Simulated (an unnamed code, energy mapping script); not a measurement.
**GdAg2: energy mapping under LDA+U (7.2 eV)**

How strongly do the moments of GdAg2 couple under LDA+U (7.2 eV)? The plan is to run several orders and fit a Heisenberg model.

Program: the unnamed code. Level of theory: LDA with U = 7.2 eV on Gd f, ortho-atomic projectors, SCF threshold 1e-09 eV, cutoff 250 eV; plane waves, U on orthogonalised atomic orbitals unless named otherwise, collinear spin, no spin–orbit coupling. Results are calculated unless marked as measured.

## 1. The structure

The structure is tetragonal, space group I4/mmm (No. 139). The conventional cell has a = 3.743 Å, b = 3.743 Å, c = 9.352 Å, α = 90.00°, β = 90.00°, γ = 90.00°. Nearest to Gd lie 10 Ag at 3.06 to 3.10 Å. Nearest to Ag lie 5 Ag at 3.01 to 3.24 Å and 5 Gd at 3.06 to 3.10 Å. Farther neighbours are not listed.

The U corrects the self-interaction that lets semilocal functionals spread d and f electrons too far. Its value here is typed, not computed. Settings are also changed on purpose: SCF threshold 1e-09 eV, cutoff 250 eV.

## 2. A run to fix the orbital filling

A corrected shell can settle in several orbital fillings. One parallel run, with an occupation width a fifth wider than the orders use, therefore is to supply the occupation matrices. All orders start from them.

Contents of input.yaml:

```yaml
crystal:
  lattice:
    - [-1.8715, 1.8715, 4.676]
    - [1.8715, -1.8715, 4.676]
    - [1.8715, 1.8715, -4.676]
  atoms:
    - { symbol: Gd, position: [0.0, 0.0, 0.0], spin: 7.0 }
    - { symbol: Ag, position: [0.327, 0.327, 0.0] }
    - { symbol: Ag, position: [0.673, 0.673, 0.0] }
magnetization:
  spin_polarized: true
kpoints:
  mp_grid: { grid: [14, 14, 14] }
hamiltonian:
  xc: lda
  hubbard:
    sites: [{ species: Gd, l: f, u_eff: 7.2 }]
    projectors: ortho-atomic
scf:
  occupations: { method: fermi_dirac, width: 0.12 }
  convergence: { dr2_threshold: 1.0e-09 }
output:
  eigenvalues: true
basis:
  ecutwfc: 250.0
```

Started as:

```console
$ dft run input.yaml --threads 4 --pin off --max-ram 8192MiB --backend cpu --events-out ev --progress --plain --runs-dir out
```

Numbers of over 12 decimals in the logs are rounded to 6 here.

What it wrote:

```text
Warning: basis.ecutwfc = 250 eV is below the records' recommended 420 eV, and the density's cutoff is lower with it unless basis.ecutrho_ratio is high enough to keep the records' density cutoff: compare with a run at a higher cutoff
basis.fft_grid_basis auto: the FFT boxes are laid along the combinations [[1, 0, 1], [0, 1, 1], [0, 0, 1]] of the cell's own vectors, 3.743, 3.743 and 5.373 Å long. The dense box has 20×20×30 points. Along the cell's own vectors, as sized, it would have 30×30×30, 2.25 times as many. Of the 16 symmetry operations that the crystal satisfies within crystal.symmetry.tolerance (time reversal apart; of a slab, those that k [...]
Engine: dft, aarch64-unknown-linux-gnu
Pseudopotentials: kind: paw
Pseudopotential: Gd, paw, valence charge 18, recommended cutoff 420 eV (normal), Gd.paw
Pseudopotential: Ag, paw, valence charge 19, recommended cutoff 420 eV (normal), Ag.paw
Functional definition: SPW92
  exchange = slater_x
  correlation = pw_c
Crystal: 3 atoms, lattice volume = 65.511 Å³
Basis set: ecut = 250 eV, 577 PW (Γ), FFT grids on a1+a3, a2+a3, a3
Bands: 38, of which v1, the nominal top of the filled ones, is band 28 counted from 1 (27 counted from 0)
Symmetry: 16 space group operations
Space group: I4/mmm (ITA 139), of the structure as read, at distance tolerance 4.0e-5 Å
Magnetic group: BNS 139.531 (UNI 1191), of the structure as read, at distance tolerance 4.0e-5 Å
k-points: 244 of 2744
Non-local potential: Gd, projectors of the file, l = 0: 3, l = 1: 2, l = 2: 2, l = 3: 3
Non-local potential: Ag, projectors of the file, l = 0: 3, l = 1: 2, l = 2: 2, l = 3: 1
PAW form: soft (Blöchl's): semilocal exchange-correlation on the pseudo side does not see the compensation charge
PAW frozen core: Gd, regenerated for the run's functional, and the local potential with it (the file was generated under x = pbe(κ = 0.804, μ = 0.219515), c = pbe(β = 0.066725))
PAW frozen core: Ag, regenerated for the run's functional, and the local potential with it (the file was generated under x = pbe(κ = 0.804, μ = 0.219515), c = pbe(β = 0.066725))
PAW one-centre angular grid: Gd, 590 points (default); XC on 64 Gauss nodes
PAW one-centre angular grid: Ag, 590 points (default); XC on 64 Gauss nodes
Initial density: superposition of atomic densities (chi_scale 0.1, normalization cell, long waves kept (reshape's long-wave potential 0.00 eV rms))
Starting moments: Σ|m| = 7 μB on 1 of 3 sites
Initial wavefunctions: pseudopotential atomic-orbital guess
Functional: x = slater, c = lda
SCF iter   1: F=—  HF=-24043.844762 eV  |F-HF|=—  |Δ(HF+E_count)|=         —  Δρ=9.75e-2 (↑9.75e-2 ↓9.61e-2)  dr2=3.14e1  dr2_m=1.82e-1  M=7.171 μB ∫|m|=7.282 μB  β_m=0.30  ethr=3.10e-3  ⟨swp⟩=3.9  Hψ=55750  notcnv=0
[...]
SCF iter   9: F=—  HF=-24038.479715 eV  |F-HF|=—  |Δ(HF+E_count)|=   1.43e-5  Δρ=2.43e-5 (↑2.07e-5 ↓2.43e-5)  dr2=2.08e-6  dr2_m=2.86e-8  M=7.280 μB ∫|m|=7.328 μB  β_m=0.99  ethr=1.01e-7  ⟨swp⟩=2.1  Hψ=24825  notcnv=0  defer=12
SCF iter  10: F=—  HF=-24038.479714 eV  |F-HF|=—  |Δ(HF+E_count)|=   4.45e-7  Δρ=4.82e-6 (↑3.09e-6 ↓4.82e-6)  dr2=4.12e-8  dr2_m=1.53e-9  M=7.280 μB ∫|m|=7.328 μB  β_m=0.99  ethr=3.71e-9  ⟨swp⟩=2.0  Hψ=26243  notcnv=0  defer=12
SCF iter  11: F=—  HF=-24038.479714 eV  |F-HF|=—  |Δ(HF+E_count)|=   5.58e-9  Δρ=4.40e-7 (↑4.40e-7 ↓4.01e-7)  dr2=4.56e-10  dr2_m=2.45e-12  M=7.280 μB ∫|m|=7.328 μB  β_m=1.00  ethr=7.35e-11  ⟨swp⟩=2.0  Hψ=28164  notcnv=0  defer=12
SCF iter  12: F=-24038.479714 eV  HF=-24038.479714 eV  |F-HF|=1.82e-11  |Δ(HF+E_count)|=  1.09e-11  Δρ=1.23e-7 (↑1.23e-7 ↓1.11e-7)  dr2=3.71e-11  dr2_m=1.04e-12  M=7.280 μB ∫|m|=7.328 μB  ethr=1.00e-12  ⟨swp⟩=1.1  Hψ=49113  notcnv=0
SCF 1 converged in 12 iterations: F = -24038.479714 eV  dr2 = 3.71e-11
[...]
the search or the solves at the SCF's close seem to have found levels that the self-consistency loop had missed (the run counts 1). By its estimate they hold under 1e-12 electrons; where the run keeps them, the occupations were computed again with them
SCF converged after 12 iterations
Magnetization: 7.2804 μB (31.6402 up, 24.3598 down)
Absolute magnetization: 7.3288 μB (∫|ρ↑−ρ↓|, with the PAW one-centre terms)
Spin contamination: 0.0208 ħ² per cell (⟨S²⟩ above its minimum at these occupations)
Per-site moments (μB) at R_I (Å): [(7.107179, 1.261468), (-0.00117369, 1.242935), (-0.00117369, 1.242935)]
Free energy (F): -24038.479714 eV
Harris-Foulkes:  -24038.479714 eV  (|F-HF|=1.82e-11)
Internal energy: -24038.413979 eV  (E = F + TS)
E sigma→0 (E₀):  -24038.446847 eV
Entropy (-TS):   -0.065735 eV (-21.912 meV/atom)
Fermi energy:    15.045212 eV
--- Per-component energies (eV) ---
  E_band       = -607.423780
  E_kinetic    = 1481.526959
  E_local      = -6821.388573  (includes V_loc(G=0)·N_el)
  E_nonlocal   = 466.911025
  E_hartree    = 2997.112084
  E_xc         = -604.210320
  E_vxc        = -728.773889  (∫ρ·V_xc dr)
  E_hubbard    = 0.183248  (on-site DFT+U / exact-exchange correction)
  E_vhub       = -24.806694  (the Hubbard potential's part of the band-sum identity)
  E_paw        = -13797.995245  (= ΣΔE_a)
  E_vpaw       = -975.121338  (= ΣTr[D̂ρ^β])
  E_aug_tail   = 0.004890  (compensation charges beyond the density's cutoff)
  E_ewald      = -7763.286695
  E_core_change = 2.728648  (= ΣΔE_core)
  E_smearing   = -0.065735  (= −TS)
  E_closure    = 0.000000  (closes the sum)
  Σ components = -24038.479714   (vs F -24038.479714, Δ=0.00e0)
--- Band table (eV; the first three rows and the last of 488) ---
  k-point 0 ↑: bands = [... 24 lower, 10.2059, 10.2059, 10.2888, 10.4175, 10.4175, 10.9818, 13.7139, 15.2444, ... 6 higher]
  k-point 1 ↑: bands = [... 24 lower, 10.2090, 10.2105, 10.2122, 10.4264, 10.5196, 10.9797, 13.8367, 15.3233, ... 6 higher]
  k-point 2 ↑: bands = [... 24 lower, 10.1360, 10.2194, 10.2216, 10.4042, 10.6527, 10.9428, 14.1568, 15.5692, ... 6 higher]
  k-point 243 ↓: bands = [... 24 lower, 16.0397, 16.5514, 16.5560, 16.5855, 16.5855, 16.5897, 16.6116, 16.6116, ... 6 higher]
Occupation matrices written to <dir>
```

Run time: 12 s. Hardware: 4 threads of Arm Neoverse V2, shared host; peak memory 0.8 GiB.

Residual by cycle:

cycle, log10 residual and a bar from the least value:
```
        1        1.5 ##############################
        2        0.6 ############################
        3       -0.5 #########################
        4       -0.9 ########################
        5       -1.3 #######################
        6       -2.7 ###################
        7       -4.2 ################
        8       -4.2 ################
        9       -5.7 ############
       10       -7.4 ########
       11       -9.3 ###
       12      -10.4
```

The run finished with changed settings (dr2 = 1e-09 and ecut = 250); it serves as a test.

## 3. Order 1: parallel, cell A of 6 atoms

The parallel order is the zero of energy for this cell and mesh.

Contents of input.yaml:

```yaml
crystal:
  lattice:
    - [3.743, 0.0, 0.0]
    - [-1.8715, 1.8715, 4.676]
    - [0.0, -7.486, 0.0]
  atoms:
    - { symbol: Gd, position: [0.0, 0.0, 0.5], spin: 7.0 }
    - { symbol: Gd, position: [0.0, 0.0, 0.0], spin: 7.0 }
    - { symbol: Ag, position: [0.327, 0.654, 0.6635] }
    - { symbol: Ag, position: [0.327, 0.654, 0.1635] }
    - { symbol: Ag, position: [0.673, 0.346, 0.8365] }
    - { symbol: Ag, position: [0.673, 0.346, 0.3365] }
magnetization:
  spin_polarized: true
kpoints:
  mp_grid: { grid: [11, 11, 6] }
hamiltonian:
  xc: lda
  hubbard:
    sites:
      - { species: Gd, l: f, u_eff: 7.2 }
      - { site: 0, l: f, u_eff: 7.2, starting_ns: [{ spin: up, occupation_matrix: gd1_major }, { spin: down, occupation_matrix: gd1_minor }] }
      - { site: 1, l: f, u_eff: 7.2, starting_ns: [{ spin: up, occupation_matrix: gd1_major }, { spin: down, occupation_matrix: gd1_minor }] }
    projectors: ortho-atomic
    occupation_matrices:
      gd1_major:
        matrix:
          - [0.996, 0.0, 0.0, 0.0, 0.0, 0.0, 0.0]
          - [0.0, 0.996, 0.0, 0.0, 0.0, 0.0, 0.0]
          - [0.0, 0.0, 0.996, 0.0, 0.0, 0.0, 0.0]
          - [0.0, 0.0, 0.0, 0.996, 0.0, 0.0, 0.0]
          - [0.0, 0.0, 0.0, 0.0, 0.996, 0.0, 0.0]
          - [0.0, 0.0, 0.0, 0.0, 0.0, 0.996, 0.0]
          - [0.0, 0.0, 0.0, 0.0, 0.0, 0.0, 0.996]
      gd1_minor:
        matrix:
          - [0.003, 0.0, 0.0, 0.0, 0.0, 0.0, 0.0]
          - [0.0, 0.003, 0.0, 0.0, 0.0, 0.001, 0.0]
          - [0.0, 0.0, 0.003, 0.0, 0.0, 0.0, -0.001]
          - [0.0, 0.0, 0.0, 0.002, 0.0, 0.0, 0.0]
          - [0.0, 0.0, 0.0, 0.0, 0.004, 0.0, 0.0]
          - [0.0, 0.001, 0.0, 0.0, 0.0, 0.003, 0.0]
          - [0.0, 0.0, -0.001, 0.0, 0.0, 0.0, 0.003]
scf:
  occupations: { method: fermi_dirac, width: 0.1 }
  convergence: { dr2_threshold: 1.0e-09 }
output:
  eigenvalues: true
basis:
  ecutwfc: 250.0
```

What it wrote:

```text
[...]
Crystal: 6 atoms, lattice volume = 131.022 Å³
Basis set: ecut = 250 eV, 1175 PW (Γ)
Bands: 76, of which v1, the nominal top of the filled ones, is band 56 counted from 1 (55 counted from 0)
Symmetry: 8 space group operations
[...]
k-points: 204 of 726
[...]
Starting moments: Σ|m| = 14 μB on 2 of 6 sites
[...]
SCF iter   1: F=—  HF=-48088.879216 eV  |F-HF|=—  |Δ(HF+E_count)|=         —  Δρ=9.86e-2 (↑9.68e-2 ↓9.86e-2)  dr2=5.86e1  dr2_m=8.20e-1  M=14.491 μB ∫|m|=14.762 μB  β_m=1.00  ethr=3.10e-3  ⟨swp⟩=4.2  Hψ=88189  notcnv=0  defer=3
[...]
SCF iter   5: F=—  HF=-48076.913005 eV  |F-HF|=—  |Δ(HF+E_count)|=   4.93e-2  Δρ=1.80e-3 (↑1.80e-3 ↓1.07e-3)  dr2=7.92e-3  dr2_m=6.88e-4  M=14.578 μB ∫|m|=14.675 μB  β_m=0.30  ethr=2.43e-4  ⟨swp⟩=2.0  Hψ=58669  notcnv=0  defer=907
[...]
spin-set hold released at iteration 5 (site moments contracting): the magnetisation degrees of freedom join the quasi-Newton model from the next iteration; the mixer history was flushed
SCF iter   6: F=—  HF=-48076.922168 eV  |F-HF|=—  |Δ(HF+E_count)|=   9.16e-3  Δρ=1.20e-3 (↑1.20e-3 ↓8.07e-4)  dr2=4.95e-3  dr2_m=2.48e-4  M=14.574 μB ∫|m|=14.671 μB  β_m=0.63  ethr=7.07e-6  ⟨swp⟩=1.5  Hψ=32542  notcnv=0  defer=905
[...]
SCF iter  13: F=-48076.931680 eV  HF=-48076.931680 eV  |F-HF|=2.91e-10  |Δ(HF+E_count)|=   2.81e-9  Δρ=3.65e-7 (↑3.65e-7 ↓3.46e-7)  dr2=6.25e-10  dr2_m=1.02e-12  M=14.560 μB ∫|m|=14.656 μB  ethr=1.00e-12  ⟨swp⟩=7.1  Hψ=94405  notcnv=0
SCF 1 converged in 13 iterations: F = -48076.931680 eV  dr2 = 6.25e-10
[...]
SCF converged after 13 iterations
Magnetization: 14.5602 μB (63.2801 up, 48.7199 down)
Absolute magnetization: 14.6574 μB (∫|ρ↑−ρ↓|, with the PAW one-centre terms)
[...]
Per-site moments (μB) at R_I (Å): [(7.106501, 1.261468), (7.106501, 1.261468), (-0.00103378, 1.242935), (-0.00103378, 1.242935), (-0.00103378, 1.242935), (-0.00103378, 1.242935)]
Free energy (F): -48076.931680 eV
[...]
Internal energy: -48076.840619 eV  (E = F + TS)
E sigma→0 (E₀):  -48076.886149 eV
Entropy (-TS):   -0.091061 eV (-15.177 meV/atom)
Fermi energy:    15.045178 eV
[...]
--- Specified on-site occupations, and those of the state reported ---
  electrons in the specified blocks: 13.9860 specified, 13.9849 found
  site 0 (l=f) ↓: largest change of an orbital's occupation 0.0005; electrons 0.0210 specified, 0.0218 found; spectral distance 0.0008
[...]
site 1 (l=f) ↑: largest change of an orbital's occupation 0.0003; electrons 6.9720 specified, 6.9707 found; spectral distance 0.0005
[...]
--- Band table (eV; the first three rows and the last of 408) ---
  k-point 0 ↑: bands = [... 52 lower, 10.4176, 10.4179, 10.4685, 10.5914, 10.6138, 10.9402, 10.9819, 11.8477, ... 16 higher]
  k-point 1 ↑: bands = [... 52 lower, 10.4185, 10.4543, 10.5030, 10.6094, 10.6319, 10.9695, 10.9746, 11.3423, ... 16 higher]
  k-point 2 ↑: bands = [... 52 lower, 10.4183, 10.4335, 10.5630, 10.5974, 10.6113, 10.7625, 10.9320, 10.9539, ... 16 higher]
  k-point 203 ↓: bands = [... 52 lower, 16.4906, 16.5043, 16.5315, 16.5412, 16.5796, 16.5972, 16.6076, 16.6267, ... 16 higher]
Occupation matrices written to <dir>
```

The job ended after 35 s (4 threads; peak memory 1.7 GiB; 2.3 min of CPU time).

The run ends ferromagnetic.

## 4. Run 2 (compensated +−; cell A, 6 atoms)

This order reverses 2 of the 4 neighbours at 3.74 Å, 4 of the 4 neighbours at 5.29 Å and 4 of the 8 neighbours at 5.37 Å, counted for an average magnetic atom.

input.yaml, as its differences from that of step 3:

```diff
@@ -7,3 +7,3 @@
     - { symbol: Gd, position: [0.0, 0.0, 0.5], spin: 7.0 }
-    - { symbol: Gd, position: [0.0, 0.0, 0.0], spin: 7.0 }
+    - { symbol: Gd, position: [0.0, 0.0, 0.0], spin: -7.0 }
     - { symbol: Ag, position: [0.327, 0.654, 0.6635] }
@@ -22,3 +22,3 @@
       - { site: 0, l: f, u_eff: 7.2, starting_ns: [{ spin: up, occupation_matrix: gd1_major }, { spin: down, occupation_matrix: gd1_minor }] }
-      - { site: 1, l: f, u_eff: 7.2, starting_ns: [{ spin: up, occupation_matrix: gd1_major }, { spin: down, occupation_matrix: gd1_minor }] }
+      - { site: 1, l: f, u_eff: 7.2, starting_ns: [{ spin: up, occupation_matrix: gd1_minor }, { spin: down, occupation_matrix: gd1_major }] }
     projectors: ortho-atomic
```

What it wrote:

```text
[...]
Crystal: 6 atoms, lattice volume = 131.022 Å³
Basis set: ecut = 250 eV, 1175 PW (Γ)
Bands: 76, of which v1, the nominal top of the filled ones, is band 56 counted from 1 (55 counted from 0)
Symmetry: 4 space group operations
[...]
k-points: 204 of 726
[...]
Starting moments: Σ|m| = 14 μB on 2 of 6 sites
Starting magnetic order: antiferromagnet; a translation exchanges its spin sublattices: spin-degenerate at every k-point
[...]
SCF iter   1: F=—  HF=-48088.886323 eV  |F-HF|=—  |Δ(HF+E_count)|=         —  Δρ=9.77e-2 (↑9.77e-2 ↓9.77e-2)  dr2=5.86e1  dr2_m=8.20e-1  M=0.000 μB ∫|m|=14.723 μB  β_m=1.00  ethr=3.10e-3  ⟨swp⟩=4.0  Hψ=45593  notcnv=0  defer=64
[...]
SCF iter  13: F=-48076.938519 eV  HF=-48076.938519 eV  |F-HF|=6.04e-10  |Δ(HF+E_count)|=  6.69e-10  Δρ=3.96e-7 (↑3.96e-7 ↓3.96e-7)  dr2=5.56e-10  dr2_m=1.22e-11  M=0.000 μB ∫|m|=14.664 μB  ethr=1.00e-12  ⟨swp⟩=9.0  Hψ=37758  notcnv=0
SCF 1 converged in 13 iterations: F = -48076.938519 eV  dr2 = 5.56e-10
[...]
SCF converged after 13 iterations
Magnetization: 0.0000 μB (56.0000 up, 56.0000 down)
Absolute magnetization: 14.6745 μB (∫|ρ↑−ρ↓|, with the PAW one-centre terms)
[...]
Per-site moments (μB) at R_I (Å): [(7.118670, 1.261468), (-7.118670, 1.261468), (-0.000528741, 1.242935), (0.000528741, 1.242935), (0.000528741, 1.242935), (-0.000528741, 1.242935)]
Free energy (F): -48076.938519 eV
[...]
Internal energy: -48076.844497 eV  (E = F + TS)
E sigma→0 (E₀):  -48076.891508 eV
Entropy (-TS):   -0.094022 eV (-15.670 meV/atom)
Fermi energy:    15.048632 eV
[...]
--- Specified on-site occupations, and those of the state reported ---
  electrons in the specified blocks: 13.9860 specified, 13.9851 found
[...]
--- Band table (eV; the first three rows and the last of 408) ---
  k-point 0 ↑: bands = [... 52 lower, 11.9453, 12.9353, 13.9172, 15.1543, 15.6516, 16.0963, 16.4356, 16.4960, ... 16 higher]
  k-point 1 ↑: bands = [... 52 lower, 11.4151, 13.4396, 13.9670, 15.1845, 15.6955, 15.9059, 16.2720, 16.5452, ... 16 higher]
  k-point 2 ↑: bands = [... 52 lower, 10.9515, 13.9471, 14.1281, 15.1278, 15.6453, 15.6978, 16.2098, 16.5416, ... 16 higher]
  k-point 203 ↓: bands = [... 52 lower, 12.7237, 13.3385, 13.9652, 14.2167, 15.0701, 15.7883, 16.2896, 16.5102, ... 16 higher]
Occupation matrices written to <dir>
```

Elapsed: 18 s, on 4 threads; peak memory 1.5 GiB.

The run ends antiferromagnetic, 2.68 meV a magnetic atom below the parallel order of its cell (energies taken at zero occupation width, not the printed F).

## 5. Run 3 (parallel; cell B, 6 atoms)

A new cell needs its own zero of energy.

This run holds the same structure in another cell (a 3.743 → 5.293 Å, b 5.373 → 5.293 Å, c 7.486 → 5.373 Å, α 110.4 → 90.0°, β 90.0 → 119.5°, γ 110.4 → 90.0°).

input.yaml, as its differences from that of step 4:

```diff
@@ -2,12 +2,12 @@
   lattice:
-    - [3.743, 0.0, 0.0]
-    - [-1.8715, 1.8715, 4.676]
-    - [0.0, -7.486, 0.0]
+    - [-3.743, 3.743, 0.0]
+    - [3.743, 3.743, 0.0]
+    - [1.8715, -1.8715, -4.676]
   atoms:
-    - { symbol: Gd, position: [0.0, 0.0, 0.5], spin: 7.0 }
-    - { symbol: Gd, position: [0.0, 0.0, 0.0], spin: -7.0 }
-    - { symbol: Ag, position: [0.327, 0.654, 0.6635] }
-    - { symbol: Ag, position: [0.327, 0.654, 0.1635] }
-    - { symbol: Ag, position: [0.673, 0.346, 0.8365] }
-    - { symbol: Ag, position: [0.673, 0.346, 0.3365] }
+    - { symbol: Gd, position: [0.0, 0.0, 0.0], spin: 7.0 }
+    - { symbol: Gd, position: [0.5, 0.5, 0.0], spin: 7.0 }
+    - { symbol: Ag, position: [0.673, 0.0, 0.346] }
+    - { symbol: Ag, position: [0.173, 0.5, 0.346] }
+    - { symbol: Ag, position: [0.327, 0.0, 0.654] }
+    - { symbol: Ag, position: [0.827, 0.5, 0.654] }
 magnetization:
@@ -15,3 +15,3 @@
 kpoints:
-  mp_grid: { grid: [11, 11, 6] }
+  mp_grid: { grid: [9, 7, 9] }
 hamiltonian:
@@ -22,3 +22,3 @@
       - { site: 0, l: f, u_eff: 7.2, starting_ns: [{ spin: up, occupation_matrix: gd1_major }, { spin: down, occupation_matrix: gd1_minor }] }
-      - { site: 1, l: f, u_eff: 7.2, starting_ns: [{ spin: up, occupation_matrix: gd1_minor }, { spin: down, occupation_matrix: gd1_major }] }
+      - { site: 1, l: f, u_eff: 7.2, starting_ns: [{ spin: up, occupation_matrix: gd1_major }, { spin: down, occupation_matrix: gd1_minor }] }
     projectors: ortho-atomic
```

What it wrote:

```text
[...]
Crystal: 6 atoms, lattice volume = 131.022 Å³
Basis set: ecut = 250 eV, 1179 PW (Γ)
Bands: 76, of which v1, the nominal top of the filled ones, is band 56 counted from 1 (55 counted from 0)
Symmetry: 16 space group operations
[...]
k-points: 100 of 567
[...]
Starting moments: Σ|m| = 14 μB on 2 of 6 sites
[...]
k-point 1 ↑: bands = [... 52 lower, 10.3393, 10.4509, 10.4510, 10.6364, 10.7184, 10.7384, 10.9692, 12.5752, ... 16 higher]
  k-point 2 ↑: bands = [... 52 lower, 10.4518, 10.4752, 10.4753, 10.5997, 10.7217, 10.7418, 10.9207, 12.5897, ... 16 higher]
  k-point 99 ↓: bands = [... 52 lower, 16.4997, 16.5126, 16.5405, 16.5560, 16.5992, 16.6031, 16.6166, 16.6174, ... 16 higher]
Occupation matrices written to <dir>
[key lines of the parts left out:]
SCF converged after 13 iterations
Magnetization: 14.5478 μB (63.2739 up, 48.7261 down)
Free energy (F): -48076.945059 eV
Fermi energy:    15.041050 eV
```

Run time: 18 s. Hardware: 4 threads; peak memory 1 GiB; 70 s of CPU time.

The run ends ferromagnetic. For each magnetic atom its energy differs from the parallel run of the first cell by -6.85 meV, an error that one common reference would have brought in.

(Continued in part 2 of 3.)

[Logs and program files are shortened in this print: banners, set-up blocks, solver, clock and traceback lines can be left out without a mark of their own.]

[Logs are printed without paths, hosts, clocks, repeated set-up lines and the standing remarks that a program may print on its own settings, such as how far it seeks lower states.]

[Hosts, paths, dates, database ids (printed as entryN), source tags and the programs' standing remarks are cut or masked in the printed files.]

[Where a cell is said to come from a database of computed structures, the database is the Materials Project.]
